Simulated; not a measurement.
# Collinear magnetic orders of VTeO4, part 2 of 2

Aim: find out whether VTeO4 carries moments, and which collinear order costs least.

Plane-wave spin-polarised DFT; first run at PBEsol with U = 3.2 eV on V d; each input names its own settings.

So far, largest site moment (μB): step 2 (order 1, typed as ferro ++++) 0.697; step 3 (run 2 (antiferro +−+−)) 0.688.

### 4. Run 3 (antiferro ++−−)

Level of this step: PBEsol with U = 3.2 eV on V d; plane-wave spin-polarised DFT, collinear, default PAW files, self-consistent single point.

The density is converged from the given moments; the state reached depends on that start.

To compare like with like, the orbital state of the lowest run so far is carried over.

Contents of input.yaml:

```yaml
crystal:
  lattice:
    - [4.379, 0.0, 0.0]
    - [0.0, 13.502, 0.0]
    - [-0.1634625313, 0.0, 5.4435462707]
  atoms:
    - { symbol: V, position: [0.68, 0.1604, 0.661], spin: 2.0 }
    - { symbol: V, position: [0.32, 0.6604, 0.839], spin: 2.0 }
    - { symbol: V, position: [0.32, 0.8396, 0.339], spin: -2.0 }
    - { symbol: V, position: [0.68, 0.3396, 0.161], spin: -2.0 }
    - { symbol: Te, position: [0.0411, 0.3909, 0.6428] }
    - { symbol: Te, position: [0.9589, 0.8909, 0.8572] }
    - { symbol: Te, position: [0.9589, 0.6091, 0.3572] }
    - { symbol: Te, position: [0.0411, 0.1091, 0.1428] }
    - { symbol: O, position: [0.808, 0.223, 0.988] }
    - { symbol: O, position: [0.192, 0.723, 0.512] }
    - { symbol: O, position: [0.192, 0.777, 0.012] }
    - { symbol: O, position: [0.808, 0.277, 0.488] }
    - { symbol: O, position: [0.749, 0.08, 0.37] }
    - { symbol: O, position: [0.251, 0.58, 0.13] }
    - { symbol: O, position: [0.251, 0.92, 0.63] }
    - { symbol: O, position: [0.749, 0.42, 0.87] }
    - { symbol: O, position: [0.832, 0.048, 0.88] }
    - { symbol: O, position: [0.168, 0.548, 0.62] }
    - { symbol: O, position: [0.168, 0.952, 0.12] }
    - { symbol: O, position: [0.832, 0.452, 0.38] }
    - { symbol: O, position: [0.313, 0.167, 0.674] }
    - { symbol: O, position: [0.687, 0.667, 0.826] }
    - { symbol: O, position: [0.687, 0.833, 0.326] }
    - { symbol: O, position: [0.313, 0.333, 0.174] }
magnetization:
  spin_polarized: true
kpoints:
  mp_grid: { grid: [6, 2, 4] }
hamiltonian:
  xc: pbesol
  hubbard:
    occupation_matrices:
      a0_more:
        matrix:
          - [0.6992, 0.0087, 0.2498, 0.2069, -0.0407]
          - [0.0087, 0.2969, -0.0026, 0.0118, 0.0013]
          - [0.2498, -0.0026, 0.4052, 0.1572, -0.0183]
          - [0.2069, 0.0118, 0.1572, 0.4856, -0.0301]
          - [-0.0407, 0.0013, -0.0183, -0.0301, 0.3035]
      a0_less:
        matrix:
          - [0.168, -0.0013, -0.054, -0.0938, 0.0088]
          - [-0.0013, 0.2367, -0.0092, 0.0061, 0.0041]
          - [-0.054, -0.0092, 0.1931, -0.0308, 0.0132]
          - [-0.0938, 0.0061, -0.0308, 0.2538, -0.0014]
          - [0.0088, 0.0041, 0.0132, -0.0014, 0.2394]
      a1_more:
        matrix:
          - [0.6992, 0.0087, -0.2498, 0.2069, 0.0407]
          - [0.0087, 0.2969, 0.0026, 0.0118, -0.0013]
          - [-0.2498, 0.0026, 0.4052, -0.1572, -0.0183]
          - [0.2069, 0.0118, -0.1572, 0.4856, 0.0301]
          - [0.0407, -0.0013, -0.0183, 0.0301, 0.3035]
      a1_less:
        matrix:
          - [0.168, -0.0013, 0.054, -0.0938, -0.0088]
          - [-0.0013, 0.2367, 0.0092, 0.0061, -0.0041]
          - [0.054, 0.0092, 0.1931, 0.0308, 0.0132]
          - [-0.0938, 0.0061, 0.0308, 0.2538, 0.0014]
          - [-0.0088, -0.0041, 0.0132, 0.0014, 0.2394]
      a2_more:
        matrix:
          - [0.6992, 0.0087, 0.2498, 0.2069, -0.0407]
          - [0.0087, 0.2969, -0.0026, 0.0118, 0.0013]
          - [0.2498, -0.0026, 0.4052, 0.1572, -0.0183]
          - [0.2069, 0.0118, 0.1572, 0.4856, -0.0301]
          - [-0.0407, 0.0013, -0.0183, -0.0301, 0.3035]
      a2_less:
        matrix:
          - [0.168, -0.0013, -0.054, -0.0938, 0.0088]
          - [-0.0013, 0.2367, -0.0092, 0.0061, 0.0041]
          - [-0.054, -0.0092, 0.1931, -0.0308, 0.0132]
          - [-0.0938, 0.0061, -0.0308, 0.2538, -0.0014]
          - [0.0088, 0.0041, 0.0132, -0.0014, 0.2394]
      a3_more:
        matrix:
          - [0.6992, 0.0087, -0.2498, 0.2069, 0.0407]
          - [0.0087, 0.2969, 0.0026, 0.0118, -0.0013]
          - [-0.2498, 0.0026, 0.4052, -0.1572, -0.0183]
          - [0.2069, 0.0118, -0.1572, 0.4856, 0.0301]
          - [0.0407, -0.0013, -0.0183, 0.0301, 0.3035]
      a3_less:
        matrix:
          - [0.168, -0.0013, 0.054, -0.0938, -0.0088]
          - [-0.0013, 0.2367, 0.0092, 0.0061, -0.0041]
          - [0.054, 0.0092, 0.1931, 0.0308, 0.0132]
          - [-0.0938, 0.0061, 0.0308, 0.2538, 0.0014]
          - [-0.0088, -0.0041, 0.0132, 0.0014, 0.2394]
    sites:
      - { site: 0, l: d, u_eff: 3.2, starting_ns: [{ spin: up, occupation_matrix: a0_more }, { spin: down, occupation_matrix: a0_less }] }
      - { site: 1, l: d, u_eff: 3.2, starting_ns: [{ spin: up, occupation_matrix: a1_more }, { spin: down, occupation_matrix: a1_less }] }
      - { site: 2, l: d, u_eff: 3.2, starting_ns: [{ spin: up, occupation_matrix: a2_less }, { spin: down, occupation_matrix: a2_more }] }
      - { site: 3, l: d, u_eff: 3.2, starting_ns: [{ spin: up, occupation_matrix: a3_less }, { spin: down, occupation_matrix: a3_more }] }
    projectors: ortho-atomic
scf:
  occupations: { method: fermi_dirac, width: 0.1 }
  lower_state_search: "off"
checkpoint:
  write: ground.run
  compress: false
  write_wavefunctions: false
  write_every: 100000
```

The run is started by

```sh
dft run input.yaml --threads 32 --pin off --max-ram 92160MiB --backend cuda --events-out ev --progress --plain --runs-dir out --max-vram 78GiB
```

Numbers of over 12 decimals in the logs are rounded to 6 here.

The program printed:

```text
[...]
GPU FFT provider: cuFFT
GPU libraries: cuBLAS 13.8.1, cuFFT 12.4.0, cuSOLVER 12.3.2
[...]
Crystal: 24 atoms, lattice volume = 321.851 Å³
Basis set: ecut = 420 eV, 6289 PW (Γ)
Bands: 134, of which v1, the nominal top of the filled ones, is band 106 counted from 1 (105 counted from 0)
Symmetry: 2 space group operations
[...]
k-points: 28 of 48
[...]
Free energy (F): -48109.351004 eV
[...]
Internal energy: -48109.350992 eV  (E = F + TS)
E sigma→0 (E₀):  -48109.350998 eV
Entropy (-TS):   -0.000011 eV (-0.000 meV/atom)
Fermi energy:    9.094710 eV
[...]
--- Specified on-site occupations, and those of the state reported ---
  electrons in the specified blocks: 13.1256 specified, 13.1226 found
[...]
Occupation matrices written to <dir>
[key lines of the parts left out:]
SCF converged after 16 iterations
Magnetization: -0.0000 μB (106.0000 up, 106.0000 down)
```

It took 3.3 s on 1 × NVIDIA GB200 with 32 threads of Arm Neoverse V2, shared host; peak memory 1.4 GiB; 41 s of CPU time.

Site moment by atom:

```
atom  site moment (μB)
  V1             0.688
  V2             0.688
  V3            -0.688
  V4            -0.688
 Te5            -0.001
 Te6            -0.001
 Te7             0.001
 Te8             0.001
  O9             0.000
 O10             0.000
 O11             0.000
 O12             0.000
 O13             0.001
 O14             0.001
 O15            -0.001
 O16            -0.001
 O17            -0.008
 O18            -0.008
 O19             0.008
 O20             0.008
 O21            -0.088
 O22            -0.088
 O23             0.088
 O24             0.088
```

The run ends antiferromagnetic, with moments up to 0.688 μB, 0.871 meV an atom above the first run in free energy.

### 5. Run 4 (antiferro +−−+)

The density is converged from the given moments; the state reached depends on that start.

The shells start from the occupation matrices of the lowest run so far, in the hope that the orders share one orbital state.

Changes to input.yaml since step 4:

```diff
@@ -7,5 +7,5 @@
     - { symbol: V, position: [0.68, 0.1604, 0.661], spin: 2.0 }
-    - { symbol: V, position: [0.32, 0.6604, 0.839], spin: 2.0 }
+    - { symbol: V, position: [0.32, 0.6604, 0.839], spin: -2.0 }
     - { symbol: V, position: [0.32, 0.8396, 0.339], spin: -2.0 }
-    - { symbol: V, position: [0.68, 0.3396, 0.161], spin: -2.0 }
+    - { symbol: V, position: [0.68, 0.3396, 0.161], spin: 2.0 }
     - { symbol: Te, position: [0.0411, 0.3909, 0.6428] }
@@ -96,5 +96,5 @@
       - { site: 0, l: d, u_eff: 3.2, starting_ns: [{ spin: up, occupation_matrix: a0_more }, { spin: down, occupation_matrix: a0_less }] }
-      - { site: 1, l: d, u_eff: 3.2, starting_ns: [{ spin: up, occupation_matrix: a1_more }, { spin: down, occupation_matrix: a1_less }] }
+      - { site: 1, l: d, u_eff: 3.2, starting_ns: [{ spin: up, occupation_matrix: a1_less }, { spin: down, occupation_matrix: a1_more }] }
       - { site: 2, l: d, u_eff: 3.2, starting_ns: [{ spin: up, occupation_matrix: a2_less }, { spin: down, occupation_matrix: a2_more }] }
-      - { site: 3, l: d, u_eff: 3.2, starting_ns: [{ spin: up, occupation_matrix: a3_less }, { spin: down, occupation_matrix: a3_more }] }
+      - { site: 3, l: d, u_eff: 3.2, starting_ns: [{ spin: up, occupation_matrix: a3_more }, { spin: down, occupation_matrix: a3_less }] }
     projectors: ortho-atomic
```

The program printed:

```text
[...]
GPU FFT provider: cuFFT
GPU libraries: cuBLAS 13.8.1, cuFFT 12.4.0, cuSOLVER 12.3.2
[...]
Crystal: 24 atoms, lattice volume = 321.851 Å³
Basis set: ecut = 420 eV, 6289 PW (Γ)
Bands: 134, of which v1, the nominal top of the filled ones, is band 106 counted from 1 (105 counted from 0)
Symmetry: 2 space group operations
[...]
Free energy (F): -48109.371384 eV
[...]
Internal energy: -48109.371371 eV  (E = F + TS)
E sigma→0 (E₀):  -48109.371377 eV
Entropy (-TS):   -0.000013 eV (-0.001 meV/atom)
Fermi energy:    9.076835 eV
[...]
--- Specified on-site occupations, and those of the state reported ---
  electrons in the specified blocks: 13.1256 specified, 13.1251 found
[...]
Occupation matrices written to <dir>
[key lines of the parts left out:]
SCF converged after 16 iterations
Magnetization: 0.0000 μB (106.0000 up, 106.0000 down)
```

Wall time 3.3 s (1 × NVIDIA GB200 with 32 threads); peak memory 1.4 GiB.

The run ends antiferromagnetic, with moments up to 0.696 μB.

### 6. Order 5, typed as ferri +++−

The shells start from the occupation matrices of the lowest run so far, in the hope that the orders share one orbital state.

Changes to input.yaml since step 5:

```diff
@@ -7,5 +7,5 @@
     - { symbol: V, position: [0.68, 0.1604, 0.661], spin: 2.0 }
-    - { symbol: V, position: [0.32, 0.6604, 0.839], spin: -2.0 }
-    - { symbol: V, position: [0.32, 0.8396, 0.339], spin: -2.0 }
-    - { symbol: V, position: [0.68, 0.3396, 0.161], spin: 2.0 }
+    - { symbol: V, position: [0.32, 0.6604, 0.839], spin: 2.0 }
+    - { symbol: V, position: [0.32, 0.8396, 0.339], spin: 2.0 }
+    - { symbol: V, position: [0.68, 0.3396, 0.161], spin: -2.0 }
     - { symbol: Te, position: [0.0411, 0.3909, 0.6428] }
@@ -96,5 +96,5 @@
       - { site: 0, l: d, u_eff: 3.2, starting_ns: [{ spin: up, occupation_matrix: a0_more }, { spin: down, occupation_matrix: a0_less }] }
-      - { site: 1, l: d, u_eff: 3.2, starting_ns: [{ spin: up, occupation_matrix: a1_less }, { spin: down, occupation_matrix: a1_more }] }
-      - { site: 2, l: d, u_eff: 3.2, starting_ns: [{ spin: up, occupation_matrix: a2_less }, { spin: down, occupation_matrix: a2_more }] }
-      - { site: 3, l: d, u_eff: 3.2, starting_ns: [{ spin: up, occupation_matrix: a3_more }, { spin: down, occupation_matrix: a3_less }] }
+      - { site: 1, l: d, u_eff: 3.2, starting_ns: [{ spin: up, occupation_matrix: a1_more }, { spin: down, occupation_matrix: a1_less }] }
+      - { site: 2, l: d, u_eff: 3.2, starting_ns: [{ spin: up, occupation_matrix: a2_more }, { spin: down, occupation_matrix: a2_less }] }
+      - { site: 3, l: d, u_eff: 3.2, starting_ns: [{ spin: up, occupation_matrix: a3_less }, { spin: down, occupation_matrix: a3_more }] }
     projectors: ortho-atomic
```

The program printed:

```text
[...]
GPU FFT provider: cuFFT
GPU libraries: cuBLAS 13.8.1, cuFFT 12.4.0, cuSOLVER 12.3.2
[...]
Crystal: 24 atoms, lattice volume = 321.851 Å³
Basis set: ecut = 420 eV, 6289 PW (Γ)
Bands: 134, of which v1, the nominal top of the filled ones, is band 106 counted from 1 (105 counted from 0)
Symmetry: 1 space group operations
[...]
Free energy (F): -48109.361449 eV
[...]
Internal energy: -48109.361436 eV  (E = F + TS)
E sigma→0 (E₀):  -48109.361443 eV
Entropy (-TS):   -0.000013 eV (-0.001 meV/atom)
Fermi energy:    9.087990 eV
[...]
--- Specified on-site occupations, and those of the state reported ---
  electrons in the specified blocks: 13.1256 specified, 13.1238 found
[...]
Occupation matrices written to <dir>
[key lines of the parts left out:]
SCF converged after 16 iterations
Magnetization: 2.0000 μB (107.0000 up, 105.0000 down)
```

Wall time 3.1 s (1 × NVIDIA GB200 with 32 threads); peak memory 1.4 GiB; 37 s of CPU time.

The run ends ferrimagnetic, with moments up to 0.697 μB, 0.436 meV an atom above the first run in free energy.

### 7. Energies of the orders

Lowest of the starts tried; no proof of the ground state. Ranking, by row:

```
   typed order        final state  order kept  energy over the lowest (meV an atom)  energy (meV a magnetic atom)  largest moment (μB)  net moment (μB a cell)  atoms
    ferro ++++      ferromagnetic         yes                                     0                             0                0.697                       4     24
antiferro +--+  antiferromagnetic         yes                                 0.022                         0.131                0.696                       0     24
    ferri +++-      ferrimagnetic         yes                                 0.436                         2.615                0.697                       2     24
antiferro +-+-  antiferromagnetic         yes                                  0.85                         5.102                0.688                       0     24
antiferro ++--  antiferromagnetic         yes                                 0.871                         5.227                0.688                       0     24
```

### 8. Against a Heisenberg model

Couplings from a run on the lowest state (constrained moments), the nearest shells, then any above a tenth of the largest J:

```
pair  distance (Å)  mean J (meV)  range within the shell (meV)
 V–V          3.64          1.30                             0
 V–V          4.38        0.0349                             0
 V–V          4.91        0.0206                             0
 V–V          5.45        -0.258                             0
 V–V          5.48       -0.0692                             0
 V–V          5.63        0.0505                             0
 V–V          5.76        0.0522                             0
 V–V          5.94       0.00751                             0
```

With E = −Σ J e·e over ordered pairs, summed pair by pair out to 9.88 Å, the orders cost (meV a magnetic atom):

```
   typed order  self-consistent  from the couplings
    ferro ++++              0.0                 0.0
antiferro +--+              0.1                 0.2
    ferri +++-              2.6                 2.9
antiferro +-+-              5.1                 5.6
antiferro ++--              5.2                 5.8
```

### 9. Summary of results

- lowest state found: ferromagnetic (typed ferro ++++)
- largest site moment in that state: 0.697 μB
- net moment a cell in that state: 4 μB
- next state: antiferromagnetic, 0.131 meV a magnetic atom higher

Of the runs that finished, the ferromagnetic state from the start «ferro ++++» lies lowest, with moments up to 0.697 μB, 0.13 meV a magnetic atom below the next, an antiferromagnetic state. The two lowest states lie so close that the mesh, the functional or spin–orbit coupling could swap them. The moments on V change by no more than 2 % between the orders, so they keep their size. The couplings rank the orders as the self-consistent runs do; the largest miss is 0.550 meV, on an order at 5.23 meV.

What this leaves open: Only 5 distinct end states were reached, which is no proof of the ground state: further patterns and wavevectors are not in the ranking. The cell is a database entry; whether it is the phase that this substance takes at low temperature was not checked, so the results belong to this structure alone.

[Logs and program files are shortened in this print: banners, set-up blocks, solver, clock and traceback lines can be left out without a mark of their own.]

[Logs are printed without paths, hosts, clocks, repeated set-up lines and the standing remarks that a program may print on its own settings, such as how far it seeks lower states.]

[Hosts, paths, dates, database ids (printed as entryN), source tags and the programs' standing remarks are cut or masked in the printed files.]

[Where a cell is said to come from a database of computed structures, the database is the Materials Project.]
